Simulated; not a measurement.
# Angle-resolved view of monolayer H-MoTe2, strain +1 %, part 2 of 3

Aim: the bands that angle-resolved photoemission would see on monolayer H-MoTe2, strain +1 %, and the vacuum level. Spin–orbit coupling is left out of the bands unless a step names it.

DFT, PBEsol, plane-wave PAW, scalar-relativistic; PAW set soft_1.

So far, gap on the k-mesh (eV): step 2 (the crystal that the slab is cut from) 0.737.

### Step 4. Bands by layer (continued)

The DOS has structure finer than the step of the table below, so its rows give means over 0.5 eV, whole bins alone (the curve runs from -14.4 to 5.85 eV). Peaks (eV: height): total -3.35: 5.17, -1.35: 5.93, 1.45: 5.22, 2.25: 5.10; Te 5p -4.35: 2.69, -3.35: 3.13, -1.35: 3.25, 3.65: 2.36; Mo 4d -0.45: 2.43, 1.45: 3.60, 1.75: 3.38, 2.25: 2.43; Te 5s -10.65: 2.80, -3.35: 0.386; Mo 5s -11.95: 0.226, -3.35: 0.250, 4.35: 0.405, 4.95: 0.459.

* holds the states left over by the projection beside any projected weight of its own. DOS against E, zero at the valence-band maximum; means over each step; values in states/eV/cell:

```
E (eV)    total    Te 5p    Mo 4d    Te 5s    Mo 5s   Mo 5p*    Te 4d
 -13.5        0        0        0        0        0        0        0
 -13.0  0.00306   3.2e-5   8.4e-6  0.00185  0.00116        0   5.4e-8
 -12.5    0.391  0.00883  0.00192    0.242    0.137   5.5e-4   1.1e-5
 -12.0    0.598   0.0271  0.00698    0.394    0.167  0.00255   3.5e-5
 -11.5     1.23   0.0595   0.0318    0.997    0.134   0.0105   1.2e-4
 -11.0     2.12    0.110    0.129     1.75    0.108   0.0179   2.5e-4
 -10.5     3.02   0.0827    0.323     2.55   0.0401   0.0190   3.4e-4
 -10.0    0.642  0.00466   0.0971    0.539   6.4e-5   1.0e-3   3.8e-5
  -9.5   7.1e-6        0        0   6.0e-6        0        0        0
  -9.0        0        0        0        0        0        0        0
  -8.5        0        0        0        0        0        0        0
  -8.0        0        0        0        0        0        0        0
  -7.5        0        0        0        0        0        0        0
  -7.0        0        0        0        0        0        0        0
  -6.5        0        0        0        0        0        0        0
  -6.0   7.3e-6   5.3e-6        0        0   8.7e-7        0        0
  -5.5    0.218    0.157   0.0292  0.00453   0.0248  0.00297   6.5e-5
  -5.0     1.22    0.831    0.220   0.0380    0.117   0.0177   5.7e-4
  -4.5     3.12     2.07    0.799   0.0765    0.130   0.0451  0.00162
  -4.0     1.52     1.02    0.434   0.0297   0.0126   0.0229   7.0e-4
  -3.5     2.75     1.70    0.678    0.194    0.125   0.0503  0.00133
  -3.0     2.69     1.70    0.740    0.134   0.0719   0.0476  0.00136
  -2.5     2.82     1.49     1.24   0.0371   0.0149   0.0354  0.00189
  -2.0     2.31     1.19     1.03   0.0262   0.0191   0.0436  0.00167
  -1.5     3.91     2.12     1.61    0.106   0.0128   0.0598  0.00166
  -1.0     2.89     1.68     1.08   0.0479   0.0202   0.0700  0.00133
  -0.5     3.76     1.52     2.09   0.0391   0.0216   0.0808  0.00161
   0.0    0.770    0.207    0.537  0.00163  0.00977   0.0149   2.2e-4
   0.5   3.7e-4   5.1e-5   3.1e-4        0   6.6e-6   5.1e-6   6.7e-8
   1.0    0.337   0.0515    0.264   6.4e-4   0.0161  0.00501   6.8e-5
   1.5     4.07     1.06     2.79   0.0325   0.0750    0.106  0.00124
   2.0     3.64     1.30     2.05   0.0950   0.0455    0.148  0.00178
   2.5     2.39     1.07     1.10   0.0848  0.00765    0.130  0.00137
   3.0     1.41    0.800    0.483   0.0438  0.00354   0.0815   5.5e-4
   3.5     3.12     1.72     1.15   0.0878   2.3e-4    0.160  0.00118
   4.0     1.23    0.510    0.440   0.0576    0.103    0.122   4.2e-4
   4.5    0.905   0.0737   0.0296   0.0152    0.265    0.522   3.8e-4
   5.0     1.94    0.116   0.0453   0.0181    0.316     1.44   4.3e-4
   5.5     1.71   0.0634   0.0282   0.0210    0.164     1.43   1.9e-4
```

Sums over each group's atoms; a table of it gives point samples, which can step over narrow peaks. The DOS of the group by E, zero at the valence-band maximum; 7 of 8 lines; values in states/eV:

```
E (eV)  layer 2: Mo 4d  layer 1: Te 5p  layer 3: Te 5p  layer 1: Te 5s  layer 3: Te 5s  layer 2: Mo 5s  layer 1: Te 4d
   -14               0               0               0               0               0               0               0
   -13               0          1.6e-6          1.6e-6          1.1e-4          1.1e-4          1.4e-4          2.9e-9
   -12         0.00736          0.0143          0.0143           0.203           0.203           0.171          1.9e-5
   -11           0.126          0.0561          0.0561           0.862           0.862           0.111          1.2e-4
   -10          0.0763         0.00136         0.00136           0.209           0.209          5.1e-6          1.2e-5
    -9               0               0               0               0               0               0               0
    -8               0               0               0               0               0               0               0
    -7               0               0               0               0               0               0               0
    -6               0               0               0               0               0               0               0
    -5           0.203           0.391           0.391          0.0181          0.0181           0.111          2.6e-4
    -4           0.393           0.461           0.461          0.0129          0.0129         0.00734          3.1e-4
    -3           0.648           0.750           0.750          0.0592          0.0592          0.0645          5.9e-4
    -2            1.01           0.624           0.624          0.0136          0.0136          0.0216          8.5e-4
    -1           0.928           0.759           0.759          0.0216          0.0216          0.0184          5.9e-4
     0           0.459          0.0731          0.0731          3.9e-4          3.9e-4         0.00807          8.2e-5
     1           0.194          0.0149          0.0149          5.6e-5          5.6e-5          0.0137          1.9e-5
     2            1.83           0.593           0.593          0.0445          0.0445          0.0381          8.6e-4
     3           0.423           0.352           0.352          0.0195          0.0195         0.00395          2.4e-4
     4           0.387           0.214           0.214          0.0276          0.0276          0.0849          1.6e-4
     5          0.0487          0.0625          0.0625         0.00899         0.00899           0.343          2.4e-4
```

This run's widths, added to any smearing of the DOS itself: Gaussian 0.35 eV, Lorentzian 0.2 eV plus 0.03 an eV of depth. Table of intensity by binding energy, zero at the valence-band maximum; values in % of the maximum within 13 eV:

```
binding energy (eV)  21.2 eV  60 eV  1486.7 eV  2150 eV  8047.8 eV
                 -1     2.51   2.57       2.49     2.43       1.17
                  0     32.3   37.2       29.1     26.3       9.69
                  1     82.8   76.2       82.1     81.9       40.1
                  2     67.1   64.7       65.6     64.5       30.4
                  3     65.6   54.2       71.4     74.9       42.7
                  4     45.0   34.9       48.3     50.9       28.7
                  5     28.4   20.3       32.1     34.8       21.0
                  6     3.20   2.61       3.96     4.30       2.83
                  7     1.27   1.35       2.08     2.32       1.85
                  8    0.837   1.33       2.24     2.59       2.49
                  9    0.915   2.47       4.50     5.37       5.73
                 10     4.82   18.3       33.5     40.2       44.6
                 11     6.01   30.5       62.4     76.1       85.8
                 12        -   10.0       22.0     27.1       30.8
                 13        -   2.33       4.94     6.06       6.82
                 14        -  0.812       1.61     1.95       2.14
```

Maxima picked by a test of local sharpness, so broad peaks and shoulders can be missing; peaks within 0.45 eV of a curve's cut are left out. Valence peaks, by row:

```
photon energy (eV)  binding energy (eV)  height (% of the maximum within 13 eV)  main shell  its share (%)
              21.2                10.53                                    9.09       Mo 4d          78.39
              21.2                4.378                                   61.71       Te 5p          60.08
              21.2                3.228                                   68.13       Te 5p          57.46
              21.2                2.478                                   72.56       Mo 4d          55.37
              21.2                1.328                                     100       Mo 4d          53.92
              21.2               0.5778                                   93.77       Mo 4d          65.54
                60                10.58                                   37.99       Te 5s          70.99
                60                4.328                                   47.23       Mo 4d          75.47
                60                3.228                                   55.89       Mo 4d          74.62
                60                2.378                                   69.11       Mo 4d          86.19
                60                1.378                                   92.48       Mo 4d          84.76
                60               0.5278                                     100       Mo 4d          90.68
              1487                10.63                                   73.69       Te 5s          89.12
              1487                4.378                                   66.27       Te 5p          65.22
              1487                3.278                                   76.64       Te 5p          59.73
              1487                2.628                                   72.97       Te 5p          56.03
              1487                1.328                                     100       Te 5p          53.56
              1487               0.5778                                   87.96       Mo 4d          54.72
              2150                10.63                                    89.3       Te 5s          91.97
              2150                4.378                                   70.08       Te 5p          72.74
              2150                3.278                                   81.29       Te 5p          66.43
              2150                2.728                                   74.56       Te 5p             67
              2150                1.328                                     100       Te 5p          63.18
              2150               0.6278                                    83.5       Te 5p          54.79
              8048                10.63                                     100       Te 5s          97.24
              8048                4.378                                    39.5       Te 5p          82.94
              8048                3.278                                   48.52       Te 5p          71.53
              8048                1.328                                   49.72       Te 5p          81.67
```

From the valence-band maximum. Table of planar mean, electrostatic potential by z:

z (Å), planar mean, electrostatic potential (eV) and a bar from the least value:
```
      0.0        5.0 ##############################
      0.5        5.0 ##############################
      1.0        5.0 ##############################
      1.5        5.0 ##############################
      2.0        5.0 ##############################
      2.5        5.0 ##############################
      3.0        5.0 ##############################
      3.5        5.0 ##############################
      4.0        5.0 ##############################
      4.5        5.0 ##############################
      5.0        5.0 ##############################
      5.5        4.8 ##############################
      6.0        4.1 ############################
      6.5        1.2 #######################
      7.0       -6.1 ###########
      7.5       -6.1 ###########
      8.0       -7.3 #########
      8.5       -5.1 #############
      9.0      -11.4 ##
      9.5      -12.5 
     10.0       -5.9 ###########
     10.5       -6.9 ##########
     11.0       -6.1 ###########
     11.5       -6.5 ##########
     12.0       -0.2 #####################
     12.5        3.8 ############################
     13.0        4.7 #############################
     13.5        4.9 ##############################
     14.0        5.0 ##############################
     14.5        5.0 ##############################
     15.0        5.0 ##############################
     15.5        5.0 ##############################
     16.0        5.0 ##############################
     16.5        5.0 ##############################
     17.0        5.0 ##############################
     17.5        5.0 ##############################
     18.0        5.0 ##############################
```

The run (SCF, states at listed k-points and DOS, PBEsol, Te2Mo, 3 atoms, k-mesh 12×12×1, cutoff 420 eV) took 11 s on 4 threads of Arm Neoverse V1, shared host.

[end of part 2 of 3]

[Logs are printed without paths, hosts, clocks, repeated set-up lines and the standing remarks that a program may print on its own settings, such as how far it seeks lower states.]

[Hosts, paths, dates, database ids (printed as entryN), source tags and the programs' standing remarks are cut or masked in the printed files.]

[Maps of the electrostatic potential energy from the program leave out the sawtooth potential of an applied field or a dipole correction, so their vacuum need not be flat; work functions include it.]
